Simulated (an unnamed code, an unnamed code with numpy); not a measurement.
# SiO2: deformation potentials from strained cells, part 2 of 2

Wanted: volume and shear deformation potentials of SiO2, with elastic constants from the same runs. The cell was relaxed beforehand at this level; its volume lies 1.2 % over that of the starting entry.

unnamed code; DFT PBEsol, scalar-relativistic, plane waves, PAW; PAW set soft_1.

So far. Step 5 (Strained cell: uniform, -0.5 %): The pressure is 1.85 GPa.

### 9. Strained cell: along y, -0.5 %

The cell differs from the one that the last finished run ended in (a 8.793 → 8.768 Å, c 5.319 → 5.277 Å, β 61.0 → 61.3°, γ 36.8 → 36.6°).

The input, input.yaml:

```yaml
crystal:
  lattice:
    - [0.0, 4.7168517974, 7.3906779622]
    - [2.3659209762, 0.0, 7.3906779622]
    - [2.3659209762, 4.7168517974, 0.0]
  atoms:
    - { symbol: Si, position: [0.5630972222, 0.5630972222, 0.9369027778] }
    - { symbol: Si, position: [0.3130972222, 0.3130972222, 0.6869027778] }
    - { symbol: Si, position: [0.6869027778, 0.6869027778, 0.3130972222] }
    - { symbol: Si, position: [0.9369027778, 0.9369027778, 0.5630972222] }
    - { symbol: O, position: [0.625, 0.125, 0.625] }
    - { symbol: O, position: [0.625, 0.625, 0.125] }
    - { symbol: O, position: [0.625, 0.625, 0.625] }
    - { symbol: O, position: [0.125, 0.625, 0.625] }
    - { symbol: O, position: [0.1856783001, 0.8143216999, 0.1856783001] }
    - { symbol: O, position: [0.8143216999, 0.1856783001, 0.8143216999] }
    - { symbol: O, position: [0.4356783001, 0.0643216999, 0.4356783001] }
    - { symbol: O, position: [0.0643216999, 0.4356783001, 0.0643216999] }
kpoints:
  mp_grid: { grid: [4, 4, 4] }
hamiltonian:
  xc: pbesol
  pseudopotentials: { kind: paw, paw: { folder: soft_1 }, xc_functional: pbe }
scf:
  occupations: { method: gaussian, width: 0.01 }
  n_extra_bands: 11
output:
  forces: true
  stress: true
  eigenvalues: true
  eigenstates: { kpoints: [[0.0, 0.0, 0.0], [0.0, 0.0, 0.0]] }
  write_potential: true
  volumetric_format: npy
basis:
  ecutwfc: 600.0
relax:
  adjacent_minimum: "off"
  f_tol: 0.002
  max_steps: 30
```

The run is started by

```bash
dft run input.yaml --threads 4 --pin off --max-ram 10240MiB --backend cpu --events-out ev --progress --plain --runs-dir out
```

Wall time 15 s (4 threads of Arm Neoverse V2, shared host); peak memory 0.75 GiB.

From the run's Fermi level; bands 1 to 32 are filled. Levels at the listed points:

| k1 | k2 | k3 | band 30 (eV) | band 31 (eV) | band 32 (eV) | band 33 (eV) | band 34 (eV) | band 35 (eV) |
| --- | --- | --- | --- | --- | --- | --- | --- | --- |
| 0 | 0 | 0 | -3.255 | -2.843 | -2.824 | 2.824 | 5.374 | 5.4 |
| 0 | 0 | 0 | -3.255 | -2.843 | -2.824 | 2.824 | 5.374 | 5.4 |

### 10. Strained cell: along z, +0.5 %

A stretch along z gives the potentials and stresses for that axis.

The cell differs from the one that the last finished run ended in (a 8.768 → 8.812 Å, b 7.760 → 7.795 Å, c 5.277 → 5.298 Å).

input.yaml: that of step 9 with these lines changed.

```diff
@@ -2,5 +2,5 @@
   lattice:
-    - [0.0, 4.7168517974, 7.3906779622]
-    - [2.3659209762, 0.0, 7.3906779622]
-    - [2.3659209762, 4.7168517974, 0.0]
+    - [0.0, 4.7405545703, 7.427631352]
+    - [2.3659209762, 0.0, 7.427631352]
+    - [2.3659209762, 4.7405545703, 0.0]
   atoms:
```

It took 28 s on 4 threads; peak memory 0.75 GiB.

From the run's Fermi level; bands 1 to 32 are filled. Levels at the listed points:

| k1 | k2 | k3 | band 30 (eV) | band 31 (eV) | band 32 (eV) | band 33 (eV) | band 34 (eV) | band 35 (eV) |
| --- | --- | --- | --- | --- | --- | --- | --- | --- |
| 0 | 0 | 0 | -3.238 | -2.829 | -2.796 | 2.796 | 5.315 | 5.389 |
| 0 | 0 | 0 | -3.238 | -2.829 | -2.796 | 2.796 | 5.315 | 5.389 |

### 11. Strained cell: along z, -0.5 %

The cell differs from the one that the last finished run ended in (a 8.812 → 8.749 Å, b 7.795 → 7.725 Å, β 61.2 → 61.0°, γ 36.6 → 36.9°).

input.yaml: that of step 10 with these lines changed.

```diff
@@ -2,4 +2,4 @@
   lattice:
-    - [0.0, 4.7405545703, 7.427631352]
-    - [2.3659209762, 0.0, 7.427631352]
+    - [0.0, 4.7405545703, 7.3537245724]
+    - [2.3659209762, 0.0, 7.3537245724]
     - [2.3659209762, 4.7405545703, 0.0]
```

Elapsed: 28 s, on 4 threads; peak memory 0.74 GiB; 1.8 min of CPU time.

From the run's Fermi level; bands 1 to 32 are filled. Levels at the listed points:

| k1 | k2 | k3 | band 30 (eV) | band 31 (eV) | band 32 (eV) | band 33 (eV) | band 34 (eV) | band 35 (eV) |
| --- | --- | --- | --- | --- | --- | --- | --- | --- |
| 0 | 0 | 0 | -3.249 | -2.858 | -2.827 | 2.827 | 5.38 | 5.4 |
| 0 | 0 | 0 | -3.249 | -2.858 | -2.827 | 2.827 | 5.38 | 5.4 |

### 12. Deformation potentials

Levels of different cells share no zero. Differences between bands need none; single edges are taken against the potential at the nuclei.

This step: DFT PBEsol, scalar-relativistic, plane waves, PAW; PAW set soft_1 (unnamed code with numpy post-processing).

Numbers from this step:

| Property | Result |
| --- | --- |
| modulus for uniform scaling (Voigt) | 121.1 GPa |
| conduction volume potential | -2.594 eV, from the electrostatic potential at the nuclei |
| valence volume potential | 3.117 eV, from the electrostatic potential at the nuclei |
| longitudinal constants | 184.6, 182, 175.1 GPa, along x, y and z of the run's Cartesian frame, ions relaxed |
| volume deformation potential of the gap | -5.711 eV, dE_gap/dlnV |

Central differences at +-0.005; hydro per unit volume strain; mean over a degenerate set; potential at the nuclei: smooth potential under a Gaussian of 0.2 Å, mean over atoms; neither reference gives absolute potentials; axial rows are left out, since a level close to the edge can cross it under strain. Deformation, by row:

| strain | band | point | kx (Å⁻¹) | ky (Å⁻¹) | kz (Å⁻¹) | dE/d(strain), from the electrostatic potential at the nuclei (eV) | the same from the deepest semicore band (eV) | lowest branch less the mean (eV) | highest branch less the mean (eV) |
| --- | --- | --- | --- | --- | --- | --- | --- | --- | --- |
| hydro | conduction | Γ | 0 | 0 | 0 | -2.594 | - | - | - |
| hydro | valence | Γ | 0 | 0 | 0 | 3.117 | - | - | - |

One per cent more volume, by uniform scaling, moves the gap of 5.62 eV by -57 meV.

### 13. What came out

| Quantity | Value |
| --- | --- |
| modulus for uniform scaling (Voigt) | 121.1 GPa |
| conduction volume potential | -2.594 eV, from the electrostatic potential at the nuclei |
| valence volume potential | 3.117 eV, from the electrostatic potential at the nuclei |
| longitudinal constants | 184.6, 182, 175.1 GPa, along x, y and z of the run's Cartesian frame, ions relaxed |
| volume deformation potential of the gap | -5.711 eV, dE_gap/dlnV |

What this shows: The gap changes by -5.71 eV per unit of uniform volume strain; no pressure coefficient is given, since the simple scheme used here fails for monoclinic and triclinic cells, for very soft cells and where levels near the edge can cross. Uniform shrinking of the cell opens the gap. Differences between bands need no reference. Shifts of a single edge depend on the reference, and the one used here is not absolute. A zone-centre mode is imaginary: this structure is unstable and would distort. The PAW files were made for PBE, whichever functional acts on the valence electrons.

[Launcher and loader lines and one remark on files are left out of these logs.]

[Logs are printed without paths, hosts, clocks, repeated set-up lines and the standing remarks that a program may print on its own settings, such as how far it seeks lower states.]

[Hosts, paths, dates, database ids (printed as entryN), source tags and the programs' standing remarks are cut or masked in the printed files.]
